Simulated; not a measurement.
**From PBE to G0W0: Bi2Se3 (R-3m)**

Wanted: the gap of Bi2Se3 (R-3m) with a many-body correction, and the time that it takes.

Main program and level: unnamed code; PBE, then G0W0 on it, plane waves, PAW.

**Experimental background.**

- Gap 220 ± 5 meV: direct gap from earlier experiment; luminescence, transmission and magneto-transport; 10 K; bulk crystal (quoted in “Interband absorption edge in topological insulators Bi2(Te1-xSex)3”, 2017, arxiv:1711.08177).

- Gap 0.35 eV: direct optical gap from Tauc plot; FTIR absorption; film on Al2O3 (001) (“Structural, Optical, Electrical, and Thermoelectric Properties of Bi2Se3 Films Deposited at a High Se/Bi Flow Rate”, 2023, pmc:10609111).

- Gap 0.215 ± 0.005 eV: optical energy gap (paper prints 0.215 +/- 5 meV, read as 0.215 eV +/- 5 meV); optical measurement; bulk crystal (n-type Bridgman-grown crystals) (“Hyperfine coupling and spin polarization in the bulk of the topological insulator Bi2Se3”, 2014, arxiv:1407.1040).

- Gap 0.47 eV: direct optical gap from (ahv)^2 versus hv plot; optical absorption; film (n-type MBE film on sapphire, about 1e17 cm-3 electrons) on Al2O3 (001) (“Epitaxial Growth of Bi2Se3 Infrared Transparent Conductive Film and Heterojunction Diode by Molecular Beam Epitaxy”, 2022, pmc:8822219).

### Step 1. Set-up

Symmetry: R-3m, No. 166, trigonal system. Conventional cell: a = 4.191 Å, b = 4.191 Å, c = 29.929 Å, α = 90.00°, β = 90.00°, γ = 120.00°. Nearest to Bi lie 6 Se at 2.89 to 3.11 Å. Nearest to Se lie 6 Bi at 3.11 Å. Nearest to Se lie 3 Bi at 2.89 Å. Farther neighbours and most contacts between anions are not listed.

The cell and positions are those that the Materials Project relaxed with its own functionals (PBE, PBE+U or r2SCAN), kept fixed. Spin-orbit coupling is left out unless a step names it. The default PAW set here is soft_1. Its files were made with PBE.

### Step 2. Bands along the symmetry lines

Levels along a band path and on the mesh show where this functional puts the band edges.

This step: DFT, PBE, plane waves, PAW.

input.yaml

```yaml
crystal:
  lattice:
    - [2.0956832629, 1.209943296, 9.9762290674]
    - [-2.0956832629, 1.209943296, 9.9762290674]
    - [0.0, -2.419886592, 9.9762290674]
  atoms:
    - { symbol: Bi, position: [0.398435, 0.398435, 0.398435] }
    - { symbol: Bi, position: [0.601565, 0.601565, 0.601565] }
    - { symbol: Se, position: [0.0, 0.0, 0.0] }
    - { symbol: Se, position: [0.215715, 0.215715, 0.215715] }
    - { symbol: Se, position: [0.784285, 0.784285, 0.784285] }
kpoints:
  mp_grid: { grid: [6, 6, 6] }
  band_path:
    path:
      - [[0.0, 0.0, 0.0], [0.5, 0.5, 0.5], [0.82352702, 0.17647298, 0.5]]
      - [[0.5, -0.17647298, 0.17647298], [0.5, 0.0, 0.0], [0.0, 0.0, 0.0], [0.33823649, -0.33823649, 0.0]]
      - [[0.66176351, 0.0, 0.33823649], [0.5, 0.0, 0.5], [0.0, 0.0, 0.0]]
    npoints: 10
hamiltonian:
  xc: pbe
  pseudopotentials: { kind: paw, paw: { folder: "./paw" } }
scf:
  occupations: { method: fermi_dirac, width: 0.02 }
  n_extra_bands: 5
output:
  eigenvalues: true
  write_density: true
  write_potential: true
  elf: true
  volumetric_format: npy
```

Launch:

```
> dft run input.yaml --threads 4 --pin off --max-ram 138240MiB --backend cuda --events-out ev --progress --plain --runs-dir out --devices 1 --max-vram 26GiB
```

Numbers of over 12 decimals in the logs are rounded to 6 here.

The program printed:

```text
basis.fft_grid_basis auto: the FFT boxes are laid along the combinations [[1, -1, 0], [0, 1, 0], [0, -1, 1]] of the cell's own vectors, 4.191, 10.266 and 4.191 Å long. The dense box has 30×72×30 points. Along the cell's own vectors, as sized, it would have 72×72×72, 5.76 times as many. Of the 12 symmetry operations that the crystal satisfies within crystal.symmetry.tolerance (time reversal apart; of a slab, those tha [...]
scf.n_extra_bands = 5 over 39 filled bands (N_el = 78.0): the run solves 44 bands
GPUs: using 1 of 1 available (devices: 1).
Engine: dft, x86_64-unknown-linux-gnu
Pseudopotentials: kind: paw
Pseudopotential: Bi, paw, valence charge 15, recommended cutoff 420 eV (normal), <dir>
Pseudopotential: Se, paw, valence charge 16, recommended cutoff 420 eV (normal), <dir>
Functional definition: PBE
  parameter kappa = 0.804
  parameter beta = 0.066725
  exchange = pbe_x(kappa = kappa, mu = beta*pi^2/3)
  correlation = pbe_c(beta = beta)
device memory: the entry about to start is reckoned to put 2.7 GiB on a device that reports 75.4 GiB free (of which the cap on the GPU budget leaves the run 26.0 GiB)
GPU FFT provider: cuFFT
GPU libraries: cuBLAS 13.8.2, cuFFT 12.4.0, cuSOLVER 12.3.4
Crystal: 5 atoms, lattice volume = 151.778 Å³
Basis set: ecut = 420 eV, 2901 PW (Γ), FFT grids on a1−a2, a2, −a2+a3
Bands: 44, of which v1, the nominal top of the filled ones, is band 39 counted from 1 (38 counted from 0)
Symmetry: 12 space group operations
Space group: R-3m (ITA 166), of the structure as read, at distance tolerance 5.3e-5 Å
k-points: 32 of 216
Non-local potential: Bi, projectors of the file, l = 0: 2, l = 1: 2, l = 2: 2, l = 3: 1
Non-local potential: Se, projectors of the file, l = 0: 2, l = 1: 2, l = 2: 3, l = 3: 1
PAW form: soft (Blöchl's): semilocal exchange-correlation on the pseudo side does not see the compensation charge
PAW one-centre angular grid: Bi, 590 points (default); XC on 64 Gauss nodes
PAW one-centre angular grid: Se, 590 points (default); XC on 64 Gauss nodes
Initial density: superposition of atomic densities (chi_scale 0.1, normalization cell, long waves kept (reshape's long-wave potential 0.42 eV rms))
Initial wavefunctions: pseudopotential atomic-orbital guess
GPU buffer pool allocated for 64800 grid points (all kernels)
GPU transforms: local potential and band sums: pruned to the plane-wave sphere, on 30×72×30
Functional: x = pbe(κ = 0.804, μ = 0.219515), c = pbe(β = 0.066725)
SCF iter   1: F=—  HF=-41208.271647 eV  |F-HF|=—  |Δ(HF+E_count)|=         —  Δρ=2.78e-2  dr2=5.04e0  ethr=3.10e-3  ⟨swp⟩=8.5  Hψ=5530  notcnv=0
preconditioner: auto → Kerker (q_TF=auto, 2.442 Å⁻¹)  [metal: Δε(μ)=0.020 eV  Ē_g=8.156 eV  σ=0.020 eV  W_gap=0.25  n_scr=42 (ndim 8)  ℏωp=15.9 eV  f_vac=0.046  D(μ)=0.22/eV (n_scr^D=0)]
SCF iter   2: F=—  HF=-41207.860167 eV  |F-HF|=—  |Δ(HF+E_count)|=   4.11e-1  Δρ=1.53e-2  dr2=1.46e0  ethr=3.10e-3  ⟨swp⟩=2.0  Hψ=1823  notcnv=0
preconditioner: auto → Resta (q_TF=auto, 2.442 Å⁻¹)  ε∞=4.8  [insulator: Δε(μ)=0.232 eV  Ē_g=8.177 eV  σ=0.020 eV  W_gap=0.99  n_scr=42 (ndim 8)  ℏωp=15.9 eV  f_vac=0.041  D(μ)=0.00/eV (n_scr^D=0)  ε∞_Penn≈4.8]
SCF iter   3: F=—  HF=-41207.697967 eV  |F-HF|=—  |Δ(HF+E_count)|=   1.62e-1  Δρ=4.46e-3  dr2=7.54e-2  ethr=1.87e-3  ⟨swp⟩=2.2  Hψ=1718  notcnv=0
SCF iter   4: F=—  HF=-41207.686060 eV  |F-HF|=—  |Δ(HF+E_count)|=   1.19e-2  Δρ=1.99e-3  dr2=1.19e-2  ethr=9.66e-5  ⟨swp⟩=3.0  Hψ=3141  notcnv=0
SCF iter   5: F=—  HF=-41207.684718 eV  |F-HF|=—  |Δ(HF+E_count)|=   1.34e-3  Δρ=7.04e-4  dr2=1.12e-3  ethr=1.53e-5  ⟨swp⟩=2.0  Hψ=2816  notcnv=0
SCF iter   6: F=—  HF=-41207.685802 eV  |F-HF|=—  |Δ(HF+E_count)|=   1.08e-3  Δρ=2.52e-4  dr2=1.80e-4  ethr=1.43e-6  ⟨swp⟩=2.0  Hψ=2496  notcnv=0
SCF iter   7: F=—  HF=-41207.685869 eV  |F-HF|=—  |Δ(HF+E_count)|=   6.66e-5  Δρ=9.88e-5  dr2=2.54e-5  ethr=2.31e-7  ⟨swp⟩=2.0  Hψ=2336  notcnv=0
SCF iter   8: F=—  HF=-41207.686090 eV  |F-HF|=—  |Δ(HF+E_count)|=   2.22e-4  Δρ=3.46e-5  dr2=2.72e-6  ethr=3.26e-8  ⟨swp⟩=2.0  Hψ=2656  notcnv=0
SCF iter   9: F=—  HF=-41207.686099 eV  |F-HF|=—  |Δ(HF+E_count)|=   8.51e-6  Δρ=1.38e-5  dr2=4.28e-7  ethr=3.48e-9  ⟨swp⟩=2.0  Hψ=2337  notcnv=0
SCF iter  10: F=-41207.686100 eV  HF=-41207.686100 eV  |F-HF|=6.75e-8  |Δ(HF+E_count)|=   1.42e-6  Δρ=3.67e-6  dr2=3.58e-8  ethr=1.28e-10  ⟨swp⟩=4.2  Hψ=4790  notcnv=0
SCF 1 converged in 10 iterations: F = -41207.686100 eV  dr2 = 3.58e-8
  greatest PAW one-centre occupation: 1.000 electrons in one spin orbital (limit 2), on the Se atom at site 4 (counted from 0), in its partial waves of l = 2
device memory: the entry about to start is reckoned to put 6.0 GiB on a device that reports 71.7 GiB free (of which the cap on the GPU budget leaves the run 26.0 GiB)
NSCF: frozen V_eff on 73 k-points, pencils in batches of 32, up to order 196
SCF converged after 10 iterations
Free energy (F): -41207.686100 eV
Harris-Foulkes:  -41207.686100 eV  (|F-HF|=6.75e-8)
Internal energy: -41207.686100 eV  (E = F + TS)
E sigma→0 (E₀):  -41207.686100 eV
Entropy (-TS):   -0.000000 eV (-0.000 meV/atom)
Fermi energy:    7.907660 eV
--- Per-component energies (eV) ---
  E_band       = -1423.741747
  E_kinetic    = 832.587700
  E_local      = -11141.569082  (includes V_loc(G=0)·N_el)
  E_nonlocal   = -245.002016
  E_hartree    = 5405.752397
  E_xc         = -559.190720
  E_vxc        = -533.504378  (∫ρ·V_xc dr)
  E_paw        = -27712.687217  (= ΣΔE_a)
  E_vpaw       = -1147.758559  (= ΣTr[D̂ρ^β])
  E_aug_tail   = -0.000664  (compensation charges beyond the density's cutoff)
  E_ewald      = -7787.576498
  E_smearing   = -0.000000  (= −TS)
  E_closure    = -0.000000  (closes the sum)
  Σ components = -41207.686100   (vs F -41207.686100, Δ=0.00e0)
--- Band table (eV; the first three rows and the last of 32) ---
  k-point 0: bands = [... 35 lower, 6.2269, 6.7425, 6.7425, 7.6869, 8.1286, 9.3671, 9.3671, 9.9684, ... 1 higher]
  k-point 1: bands = [... 35 lower, 6.6489, 6.7073, 6.8367, 7.1882, 9.1436, 9.6560, 9.8903, 10.0528, ... 1 higher]
  k-point 2: bands = [... 35 lower, 5.6827, 6.5086, 6.7116, 7.2303, 8.9225, 10.0104, 10.2013, 10.8650, ... 1 higher]
  k-point 31: bands = [... 35 lower, 6.4427, 6.6454, 6.6454, 7.3494, 8.3995, 9.5375, 9.5375, 9.9000, ... 1 higher]
```

It took 22 s on 1 × NVIDIA H100 80GB HBM3 (shared by 3 runs) with 4 threads of AMD EPYC 7R13 (Zen 3), shared host; peak memory 0.99 GiB; 4.3 s of CPU time.

The column dr2 measures how far the density is from self-consistency, as an energy; F and HF (Harris–Foulkes) agree once it is small.

This step gave:

| Property | Result |
| --- | --- |
| filled bands | 39 |
| gap | 0.4417 eV |
| valence top at | Γ |
| conduction bottom at | Γ |
| least direct gap | 0.4417 eV |

Over mesh and path the gap is 0.442 eV, direct, at k = Γ.

Electronic bands along the path, in eV, zero at the top of the highest nominally filled band:

| point | band 36 | band 37 | band 38 | band 39 | band 40 | band 41 | band 42 | band 43 |
| --- | --- | --- | --- | --- | --- | --- | --- | --- |
| Γ | -1.46 | -0.94 | -0.94 | 0.00 | 0.44 | 1.68 | 1.68 | 2.28 |
| halfway | -1.40 | -0.99 | -0.99 | -0.18 | 0.60 | 1.76 | 1.76 | 2.25 |
| T | -1.24 | -1.04 | -1.04 | -0.34 | 0.71 | 1.85 | 1.85 | 2.21 |
| halfway | -1.51 | -1.40 | -0.80 | -0.67 | 1.97 | 2.35 | 2.62 | 2.74 |
| H2 | -2.38 | -1.53 | -0.81 | -0.55 | 1.88 | 2.48 | 2.88 | 3.93 |
| jump to H0 | -2.38 | -1.53 | -0.81 | -0.55 | 1.88 | 2.48 | 2.88 | 3.93 |
| halfway | -2.19 | -1.66 | -1.29 | -0.88 | 2.31 | 2.56 | 3.14 | 3.42 |
| L | -2.47 | -1.65 | -1.01 | -0.50 | 1.12 | 2.24 | 3.08 | 3.17 |
| halfway | -1.46 | -1.00 | -0.96 | -0.38 | 1.36 | 2.17 | 2.35 | 2.92 |
| Γ | -1.46 | -0.94 | -0.94 | 0.00 | 0.44 | 1.68 | 1.68 | 2.28 |
| halfway | -2.12 | -0.91 | -0.49 | -0.44 | 1.56 | 1.91 | 2.38 | 3.20 |
| S0 | -2.56 | -1.50 | -0.87 | -0.55 | 1.90 | 2.66 | 2.72 | 4.07 |
| jump to S2 | -2.56 | -1.50 | -0.87 | -0.55 | 1.90 | 2.66 | 2.72 | 4.07 |
| halfway | -2.59 | -1.08 | -0.66 | -0.44 | 1.65 | 1.83 | 2.44 | 3.91 |
| F | -1.72 | -1.44 | -1.24 | -0.90 | 1.53 | 2.18 | 2.65 | 3.13 |
| halfway | -1.61 | -1.11 | -1.07 | -0.64 | 1.66 | 2.35 | 2.42 | 2.92 |
| Γ | -1.46 | -0.94 | -0.94 | 0.00 | 0.44 | 1.68 | 1.68 | 2.28 |

ELF in the ac plane of the conventional cell at fractional y = 0.000, with atoms of Bi and Se within 0.2 Å of it. It is the smooth field of the valence electrons, not physical close to the nuclei.

Values, 24 rows by 14 columns, each cell a mean:
```
0.56 0.63 0.68 0.61 0.44 0.25 0.16 0.14 0.19 0.33 0.53 0.66 0.68 0.59
0.18 0.16 0.14 0.16 0.22 0.29 0.34 0.34 0.32 0.26 0.19 0.14 0.15 0.17
0.02 0.04 0.10 0.24 0.41 0.54 0.61 0.62 0.58 0.49 0.33 0.16 0.06 0.02
0.17 0.14 0.11 0.12 0.21 0.34 0.43 0.45 0.39 0.28 0.16 0.11 0.12 0.16
0.67 0.72 0.73 0.64 0.44 0.20 0.06 0.04 0.11 0.31 0.54 0.69 0.74 0.69
0.43 0.57 0.70 0.68 0.54 0.32 0.19 0.17 0.24 0.42 0.62 0.71 0.66 0.49
0.29 0.27 0.24 0.21 0.22 0.27 0.31 0.32 0.30 0.25 0.21 0.22 0.25 0.29
0.03 0.04 0.09 0.20 0.34 0.45 0.52 0.53 0.49 0.40 0.27 0.13 0.06 0.03
0.31 0.30 0.28 0.27 0.31 0.41 0.48 0.50 0.45 0.36 0.28 0.27 0.29 0.31
0.20 0.24 0.37 0.40 0.31 0.21 0.17 0.17 0.18 0.25 0.35 0.41 0.31 0.21
0.26 0.26 0.25 0.30 0.42 0.54 0.61 0.62 0.58 0.48 0.36 0.28 0.26 0.26
0.02 0.03 0.05 0.12 0.22 0.31 0.36 0.37 0.34 0.27 0.18 0.09 0.04 0.02
0.03 0.04 0.08 0.16 0.28 0.39 0.44 0.45 0.42 0.34 0.22 0.11 0.05 0.03
0.29 0.29 0.29 0.31 0.39 0.49 0.56 0.58 0.54 0.45 0.35 0.29 0.29 0.29
0.22 0.25 0.38 0.40 0.30 0.19 0.15 0.15 0.16 0.24 0.35 0.41 0.32 0.22
0.27 0.26 0.24 0.25 0.34 0.46 0.55 0.57 0.52 0.41 0.30 0.24 0.24 0.26
0.03 0.04 0.08 0.17 0.29 0.40 0.46 0.47 0.44 0.36 0.24 0.13 0.06 0.03
0.38 0.36 0.31 0.27 0.25 0.28 0.31 0.32 0.30 0.26 0.25 0.28 0.34 0.37
0.38 0.54 0.72 0.72 0.58 0.34 0.17 0.14 0.23 0.45 0.66 0.74 0.65 0.45
0.71 0.72 0.68 0.55 0.36 0.16 0.06 0.04 0.09 0.25 0.46 0.62 0.71 0.72
0.10 0.08 0.08 0.13 0.27 0.41 0.51 0.54 0.48 0.35 0.20 0.10 0.07 0.09
0.02 0.04 0.10 0.22 0.38 0.50 0.56 0.58 0.54 0.45 0.31 0.16 0.06 0.03
0.26 0.23 0.19 0.18 0.22 0.28 0.32 0.33 0.30 0.25 0.19 0.18 0.21 0.25
0.48 0.60 0.71 0.67 0.50 0.27 0.14 0.12 0.18 0.38 0.59 0.71 0.68 0.53
```
Columns run along a (4.2 Å), rows up along c (29.9 Å), edges of the conventional cell, whose origin can differ from the input's. Atoms in or near the plane, at fractional coordinates: Bi at (0.00, 0.40), Bi at (0.00, 0.60), Se at (0.00, 0.00), Se at (0.00, 0.22), Se at (0.00, 0.78).

Valence density in the ac plane of the conventional cell at fractional y = 0.000, with atoms of Bi and Se within 0.2 Å of it. It is the smooth field of the valence electrons, not physical close to the nuclei.

Values in e/Å³, 24 rows by 14 columns, each cell a mean:
```
 9  3  1  0  0  0  0  0  0  0  0  0  1  6
 0  0  0  0  0  0  0  0  0  0  0  0  0  0
 0  0  0  0  0  0  0  0  0  0  0  0  0  0
 0  0  0  0  0  0  0  0  0  0  0  0  0  0
 7  2  1  0  0  0  0  0  0  0  0  0  1  4
18  6  1  0  0  0  0  0  0  0  0  1  2 12
 0  0  0  0  0  0  0  0  0  0  0  0  0  0
 0  0  0  0  0  0  0  0  0  0  0  0  0  0
 1  1  0  0  0  0  0  0  0  0  0  0  0  1
 6  5  2  1  0  0  0  0  0  0  0  1  3  6
 1  0  0  0  0  0  0  0  0  0  0  0  0  1
 0  0  0  0  0  0  0  0  0  0  0  0  0  0
 0  0  0  0  0  0  0  0  0  0  0  0  0  0
 1  1  0  0  0  0  0  0  0  0  0  0  1  1
 6  5  2  1  0  0  0  0  0  0  0  1  3  5
 0  0  0  0  0  0  0  0  0  0  0  0  0  0
 0  0  0  0  0  0  0  0  0  0  0  0  0  0
 0  0  0  0  0  0  0  0  0  0  0  0  0  0
22  7  1  0  0  0  0  0  0  0  0  1  3 14
 2  1  0  0  0  0  0  0  0  0  0  0  1  2
 0  0  0  0  0  0  0  0  0  0  0  0  0  0
 0  0  0  0  0  0  0  0  0  0  0  0  0  0
 0  0  0  0  0  0  0  0  0  0  0  0  0  0
16  5  1  0  0  0  0  0  0  0  0  1  2 10
```
Columns run along a (4.2 Å), rows up along c (29.9 Å), edges of the conventional cell, whose origin can differ from the input's. Atoms in or near the plane, at fractional coordinates: Bi at (0.00, 0.40), Bi at (0.00, 0.60), Se at (0.00, 0.00), Se at (0.00, 0.22), Se at (0.00, 0.78).

(Part 1 of 2 ends here.)

[Paths, hosts, dates, memory and timing lines, banners, echoed tables and standing remarks are left out of the program output.]

[Logs are printed without paths, hosts, clocks, repeated set-up lines and the standing remarks that a program may print on its own settings, such as how far it seeks lower states.]

[Runs of the session that timed out or met a known fault of the program may be left out.]

[Cells called generated may have been cut or substituted from an entry of the Crystallography Open Database or the Materials Project.]

[Hosts, paths, dates, database ids (printed as entryN), source tags and the programs' standing remarks are cut or masked in the printed files.]

[Where an RPA ε∞ is given, it is that of the G0W0 mesh and is not shown converged in it. Names of k-points follow the symmetry that the program found, which can be lower than the space group named. Band edges on a path are those of the sampled points; other points can move an edge, and change direct to indirect where valleys lie close.]

[Hybrid gaps are those of their k-mesh and are not shown converged in it.]
